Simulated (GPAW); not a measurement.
# Core-hole calculation of the F K edge in KAgF3 (Cmmm)

Aim: the dependence of the F K near-edge features of KAgF3 (Cmmm) on volume.

Calculated with GPAW 26.7.0; X-ray absorption from dipole matrix elements to empty bands, plane-wave PAW PBE.

**1. Set-up**

The structure is orthorhombic, space group Cmmm (No. 65). The conventional cell has a = 6.186 Å, b = 6.270 Å, c = 4.150 Å, α = 90.00°, β = 90.00°, γ = 90.00°. Nearest to Ag lie 6 F at 2.08 to 2.20 Å. Nearest to K lie 12 F at 3.03 to 3.13 Å. F has 2 Ag at 2.08 Å and 4 K at 3.09 to 3.13 Å nearest. F has 2 Ag at 2.20 Å and 4 K at 3.03 Å nearest. Farther neighbours and most contacts between anions are not listed.

Structure file:

```cif
data_structure
_symmetry_space_group_name_H-M 'P 1'
_symmetry_Int_Tables_number 1
_cell_length_a 4.4040
_cell_length_b 4.4040
_cell_length_c 4.1500
_cell_angle_alpha 90.000
_cell_angle_beta 90.000
_cell_angle_gamma 90.773
_cell_volume 80.48
loop_
_atom_site_label
_atom_site_type_symbol
_atom_site_fract_x
_atom_site_fract_y
_atom_site_fract_z
_atom_site_occupancy
Ag1 Ag 0.50000 0.50000 0.00000 1
K2 K 0.00000 0.00000 0.50000 1
F3 F 0.50000 0.50000 0.50000 1
F4 F 0.00000 0.50000 0.00000 1
F5 F 0.50000 0.00000 0.00000 1
```

**2. Ground state of the crystal**

A plain self-consistent run shows whether there is a gap, which decides the set-up of the core-hole run.

The input, scf.py:

```python
import numpy as np
from ase import Atoms
from ase.parallel import parprint, paropen
from gpaw import GPAW, PW, FermiDirac, Mixer, MixerDif, setup_paths
from gpaw.test import gen
setup_paths.insert(0, '.')
gen('F', name='nch1s', xcname='PBE', corehole=(1, 0, 0), write_xml=True)
from gpaw.mpi import world
world.barrier()

atoms = Atoms('AgKF3',
    cell=[[3.093, -3.135, 0],
     [3.093, 3.135, 0],
     [0, 0, 4.15]],
    scaled_positions=[[0.5, 0.5, 0],
     [0, 0, 0.5],
     [0.5, 0.5, 0.5],
     [0, 0.5, 0],
     [0.5, 0, 0]],
    pbc=True)
atoms.calc = calc = GPAW(legacy_gpaw=True, mode=PW(500, force_complex_dtype=True), xc='PBE', setups={2: 'nch1s'},
    kpts={'size': (6, 6, 6), 'gamma': True}, occupations=FermiDirac(0.05),
    charge=0, mixer=Mixer(0.1, 5, 50), maxiter=150,
    convergence={'density': 0.0001, 'eigenstates': 1e-6}, txt='scf.txt')
energy = atoms.get_potential_energy() + calc.get_reference_energy()
ef = calc.get_fermi_level()
out = dict(energy=energy, fermi=ef, forces=atoms.get_forces().tolist())
parprint(f'all-electron energy {energy:.4f} eV, Fermi level {ef:.4f} eV')
ev = np.array([[calc.get_eigenvalues(k, s) for k in range(len(calc.get_ibz_k_points()))] for s in range(calc.get_number_of_spins())])
out['homo'], out['lumo'], out['counts'] = ev[ev < ef].max(), ev[ev > ef].min(), sorted(set((ev < ef).sum((0, 2)).tolist()))
out['filled'] = (ev[:, 0] < ef).sum(1).tolist()
import json
with paropen('out.json', 'w') as f:
    json.dump(out, f)
```

Command:

```sh
> OMP_NUM_THREADS=1 mpirun -n 4 gpaw python scf.py
```

Numbers of over 12 decimals in the logs are rounded to 6 here.

The program printed:

```text
Input parameters:
  convergence: {density: 0.0001,
                eigenstates: 1e-06}
  kpts: {gamma: True,
         size: (6, 6, 6)}
  maxiter: 150
  mixer: {backend: pulay,
          beta: 0.1,
          method: separate,
          nmaxold: 5,
          weight: 50}
  mode: {ecut: 500.0,
         force_complex_dtype: True,
         name: pw}
  occupations: {fixmagmom: False,
                name: fermi-dirac,
                width: 0.05}
  setups: {2: nch1s}
  xc: PBE

Initialize ...

[... PAW data sets ...]

Reference energy: -169122.322069  # eV

Spin-paired calculation

[... convergence settings ...]
Symmetries present (total): 8
  [... symmetry matrices ...]

216 k-points: 6 x 6 x 6 Monkhorst-Pack grid + [1/12,1/12,1/12]
52 k-points in the irreducible part of the Brillouin zone
       k-points in crystal coordinates                weights
   0:     0.00000000    0.00000000    0.00000000          1/216
   1:     0.00000000    0.00000000    0.16666667          2/216
   2:     0.00000000    0.00000000    0.33333333          2/216
   3:     0.00000000    0.00000000    0.50000000          1/216
   4:     0.16666667   -0.16666667    0.00000000          2/216
   5:     0.16666667   -0.16666667    0.16666667          4/216
   6:     0.16666667   -0.16666667    0.33333333          4/216
   7:     0.16666667   -0.16666667    0.50000000          2/216
   8:     0.16666667    0.00000000    0.00000000          4/216
   9:     0.16666667    0.00000000    0.16666667          8/216
          ...
  51:     0.50000000    0.50000000    0.50000000          1/216

Wave functions: Plane wave expansion
  Cutoff energy: 500.000 eV
  Number of coefficients (min, max): 2015, 2084
  Pulay-stress correction: 0.000000 eV/Ang^3 (de/decut=0.000000)
  Using FFTW library
  Wavefunction extrapolation:
    Improved wavefunction reuse through dual PAW basis

Occupation numbers: Fermi-Dirac:
  width: 0.0500  # eV

Eigensolver
   Davidson(niter=2)

Densities:
  Coarse grid: 24*24*24 grid
  Fine grid: 48*48*48 grid
  Total Charge: 0.000000

Density mixing:
  Method: separate
  Backend: pulay
  Linear mixing parameter: 0.1
  old densities: 5
  Width of damping distribution: 1.1
  Damping of long wavelength oscillations: 50

[... Hamiltonian set-up ...]
Number of atoms: 5
Number of atomic orbitals: 29
Number of bands in calculation: 29
Number of valence electrons: 47
Bands to converge: occupied

... initialized

Initializing position-dependent things.

Density initialized from atomic densities
Creating initial wave functions:
  29 bands from LCAO basis set

        K      F

            F
               Ag
           F

Atomic positions and initial magnetic moments

Positions:
   0 Ag     3.093000    0.000000    0.000000    ( 0.0000,  0.0000,  0.0000)
   1 K      0.000000    0.000000    2.075000    ( 0.0000,  0.0000,  0.0000)
   2 F      3.093000    0.000000    2.075000    ( 0.0000,  0.0000,  0.0000)
   3 F      1.546500    1.567500    0.000000    ( 0.0000,  0.0000,  0.0000)
   4 F      1.546500   -1.567500    0.000000    ( 0.0000,  0.0000,  0.0000)

Unit cell:
           periodic     x           y           z      points  spacing
  1. axis:    yes    3.093000   -3.135000    0.000000    24     0.1835
  2. axis:    yes    3.093000    3.135000    0.000000    24     0.1835
  3. axis:    yes    0.000000    0.000000    4.150000    24     0.1729

  Lengths:   4.403961   4.403961   4.150000
  Angles:   90.000000  90.000000  90.772764

Effective grid spacing dv^(1/3) = 0.1799

iter:   1   -20.695690
iter:   2   -19.399715   -1.40  -1.31
iter:   3   -18.327421   -0.96  -1.39
iter:   4   -18.301940   -2.63  -1.58
iter:   5   -18.259491   -2.50  -1.75
iter:   6   -18.258856   -2.65  -2.59
iter:   7   -18.254732c  -3.23  -2.56
iter:   8   -18.255543c  -3.61  -2.92
iter:   9   -18.254677c  -3.97  -2.91
iter:  10   -18.254674c  -5.31  -3.55
iter:  11   -18.254643c  -6.01c -3.64
iter:  12   -18.254654c  -6.16c -3.70
iter:  13   -18.254644c  -6.60c -3.82
iter:  14   -18.254629c  -6.75c -3.89
iter:  15   -18.254628c  -7.33c -3.94
iter:  16   -18.254634c  -6.65c -4.08c

Converged after 16 iterations.

Dipole moment: (0.000000, -0.000000, -0.000000) |e|*Ang

Energy contributions relative to reference atoms: (reference = -169122.322069)

Kinetic:        +26.496751
Potential:      -25.100017
External:        +0.000000
XC:             -19.719474
Entropy (-ST):   -0.011253
Local:           +0.073732
SIC:             +0.000000
--------------------------
Free energy:    -18.260261
Extrapolated:   -18.254634

Showing only first 2 kpts
 Kpt  Band  Eigenvalues  Occupancy
  0    21     -0.55561    2.00000
  0    22     -0.09337    2.00000
  0    23     -0.07090    2.00000
  0    24      5.26747    0.00000

  1    21     -0.14976    2.00000
  1    22     -0.06924    2.00000
  1    23      0.64978    2.00000
  1    24      5.75649    0.00000

Fermi level: 2.40578

No gap
No difference between direct/indirect transitions

Forces in eV/Ang:
  0 Ag    0.00000    0.00000    0.00000
  1 K     0.00000    0.00000    0.00000
  2 F    -0.00000    0.00000    0.00000
  3 F     0.00000    0.00000    0.00000
  4 F     0.00000   -0.00000    0.00000
Scalar-relativistic atomic PBE calculation for F (Fluorine, Z=9)
Core hole in 1s state (1s occupation: 2.0)
300 radial gridpoints.
|------------------------------------------------|
|------------------------------------------------|
[... the atom generator's iteration count ...]

Energy contributions:
-------------------------
Kinetic:      +99.650231
XC:           -10.213739
Potential:   -189.177126
-------------------------
Total:        -99.740635

state      eigenvalue         ekin         rmax
-----------------------------------------------
1s^2.0 :   -24.376589    37.227293        0.114
2s^2.0 :    -1.098729     4.184364        0.764
2p^5.0 :    -0.408283     3.365383        0.707
-----------------------------------------------
(units: Bohr and Hartree)

Generating PAW setup
Kinetic energy of the core from tauc = 74.529793
Cutoffs:
rc(s)=1.200
rc(p)=1.200
rc(d)=1.200
rc(vbar)=1.080
rc(comp)=1.200
rc(nct)=1.200

Kinetic energy of the core states: 74.454586
Charge: 0.0
Core electrons: 2.0
Valence electrons: 7.0
Pseudo-core charge: 0.000368
Shape function alpha=6.944
Pseudo-electron charge 6.025586
state    eigenvalue         norm
--------------------------------
2s(2) :    -1.098729     1.064204
*s    :    -0.098729
2p(5) :    -0.408283     0.779362
*p    :     0.591717
*d    :     0.000000
--------------------------------

Diagonalizing with gridspacing h=0.050

state   all-electron     PAW
-------------------------------
2s:      -1.098729    -1.100423
2p:      -0.408283    -0.410405
*d:                    0.052031
*f:                    0.079032
-------------------------------
all-electron energy -169140.5767 eV, Fermi level 2.4058 eV
```

Elapsed: 20 s, on 4 MPI ranks of Arm Neoverse V1, shared host; peak memory 0.21 GiB; 79 s of CPU time.

The mesh shows no gap, so the system is treated as a metal and the core electron is put at the Fermi level (neutral cell).

**3. Reference energy of the supercell**

The photon energy needs a difference of total energies, so the cell and mesh of the coming hole run are first run without a hole.

scf.py: that of step 2 with these lines changed.

```diff
@@ -10,14 +10,19 @@
 
-atoms = Atoms('AgKF3',
-    cell=[[3.093, -3.135, 0],
-     [3.093, 3.135, 0],
-     [0, 0, 4.15]],
-    scaled_positions=[[0.5, 0.5, 0],
-     [0, 0, 0.5],
-     [0.5, 0.5, 0.5],
-     [0, 0.5, 0],
-     [0.5, 0, 0]],
+atoms = Atoms('Ag2K2F6',
+    cell=[[3.093, -3.135, 4.15],
+     [3.093, 3.135, 4.15],
+     [-3.093, -3.135, 4.15]],
+    scaled_positions=[[0.5, 0, 0.5],
+     [0.5, 0.5, 0],
+     [0, 0.25, 0.25],
+     [0, 0.75, 0.75],
+     [0.5, 0.25, 0.75],
+     [0.5, 0.75, 0.25],
+     [0, 0.25, 0.75],
+     [0, 0.75, 0.25],
+     [0.5, 0.75, 0.75],
+     [0.5, 0.25, 0.25]],
     pbc=True)
-atoms.calc = calc = GPAW(legacy_gpaw=True, mode=PW(500, force_complex_dtype=True), xc='PBE', setups={2: 'nch1s'},
-    kpts={'size': (6, 6, 6), 'gamma': True}, occupations=FermiDirac(0.05),
+atoms.calc = calc = GPAW(legacy_gpaw=True, mode=PW(500, force_complex_dtype=True), xc='PBE', setups={4: 'nch1s'},
+    kpts={'size': (4, 4, 4), 'gamma': True}, occupations=FermiDirac(0.1),
     charge=0, mixer=Mixer(0.1, 5, 50), maxiter=150,
```

The program printed:

```text
Input parameters:
  convergence: {density: 0.0001,
                eigenstates: 1e-06}
  kpts: {gamma: True,
         size: (4, 4, 4)}
  maxiter: 150
  mixer: {backend: pulay,
          beta: 0.1,
          method: separate,
          nmaxold: 5,
          weight: 50}
  mode: {ecut: 500.0,
         force_complex_dtype: True,
         name: pw}
  occupations: {fixmagmom: False,
                name: fermi-dirac,
[...]
2s(2) :    -1.098729     1.064204
*s    :    -0.098729
2p(5) :    -0.408283     0.779362
*p    :     0.591717
*d    :     0.000000
--------------------------------

Diagonalizing with gridspacing h=0.050

state   all-electron     PAW
-------------------------------
2s:      -1.098729    -1.100423
2p:      -0.408283    -0.410405
*d:                    0.052031
*f:                    0.079032
-------------------------------
all-electron energy -338281.1860 eV, Fermi level 2.3972 eV
[key lines of the parts left out:]
Converged after 14 iterations.
Dipole moment: (0.000000, 0.000000, 0.000000) |e|*Ang
Free energy:    -36.580752
Fermi level: 2.39722
```

Run time: 28 s. Hardware: 4 MPI ranks; peak memory 0.27 GiB; 1.8 min of CPU time.

Reference energy: -338281.186 eV with the cores included.

(Part 1 of 3 ends here.)

[Banner, clock and machine lines of the logs are left out without a mark of their own.]

[Logs are printed without paths, hosts, clocks, repeated set-up lines and the standing remarks that a program may print on its own settings, such as how far it seeks lower states.]

[Hosts, paths, dates, database ids (printed as entryN), source tags and the programs' standing remarks are cut or masked in the printed files.]

[Lists of maxima count a maximum above −3 eV only where it reaches 4 % of the highest in the window and stands out from its surroundings by 2 % of it (1.5 % where it reaches 55 %); shoulders and weaker maxima are passed over, and of the rest the first, up to two pre-edge ones and the few strongest are named.]
